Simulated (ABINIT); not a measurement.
Two runs on CsPbCl3 (Pm-3m).

```xyz
5
Lattice="5.6050 0.0000 0.0000 0.0000 5.6050 0.0000 0.0000 0.0000 5.6050" Properties=species:S:1:pos:R:3 pbc="T T T"
Cs    0.0000    0.0000    0.0000
Pb    2.8025    2.8025    2.8025
Cl    2.8025    2.8025    0.0000
Cl    0.0000    2.8025    2.8025
Cl    2.8025    0.0000    2.8025
```

The cell and positions come from the Crystallography Open Database and are kept as given unless a step says otherwise. Spin-orbit coupling is left out unless a run names it.

The first (ABINIT, G0W0 on PBE, norm-conserving files, 2×2×2 mesh, 240 bands, screening to 130.6 eV, Godby-Needs plasmon pole) moved the gap on the mesh from 1.93 eV to 3.21 eV.

Q: What gap does the second give (ABINIT, evGW0 on PBE, norm-conserving files, 2×2×2 mesh, 240 bands, screening to 130.6 eV, Godby-Needs plasmon pole, carried to self-consistency)?

3.40 eV, that is +0.19 eV from the first. Updating the levels in G widens the gap a little.

The 2×2×2 mesh is coarse for this cell, which bears on the long-range parts of exchange and screening.

Where an edge is built on 6p states of lead, bismuth or thallium, scalar-relativistic gaps usually stand too wide, by a few tenths to over one eV.

Wall times in the study that this comes from, which may hold more runs than are used here (ABINIT, PBE, CsPbCl3, 5 atoms, cutoff 32 Ha), all on 4 MPI ranks of Arm Neoverse V1, shared host:

| run | k-mesh | bands | screening cutoff | frequencies | runs | wall time |
| --- | --- | --- | --- | --- | --- | --- |
| SCF | 4×4×4 | – | – | – | 1 | 53 s |
| states at fixed density | 2×2×2 | 264 | – | – | 1 | 2.8 min |
| screening | 2×2×2 | 240 | 4.8 Ha | plasmon pole | 1 | 1.7 min |
| G0W0 self-energy | 2×2×2 | 240 | 4.8 Ha | plasmon pole | 1 | 62 s |
| evGW0 self-energy, one cycle | 2×2×2 | 240 | 4.8 Ha | plasmon pole | 3 | 18 to 19 min each |

Each time is that of one step. Some steps read the files of earlier runs, which need not all be listed here.

[Paths, hosts, dates, memory and timing lines, banners, echoed tables and standing remarks are left out of the program output.]

[Logs are printed without paths, hosts, clocks, repeated set-up lines and the standing remarks that a program may print on its own settings, such as how far it seeks lower states.]

[Runs of the session that timed out or met a known fault of the program may be left out.]

[Hosts, paths, dates, database ids (printed as entryN), source tags and the programs' standing remarks are cut or masked in the printed files.]

[G0W0 gaps are taken among the corrected bands and points alone; a level outside them can change the order at an edge.]

[Where the unnamed code stands beside ABINIT at settings called matched, ABINIT's density can come from a denser mesh and the files from another edition; pairs whose starting gaps differed by over 0.03 eV were left out, so agreement reads better than it is.]
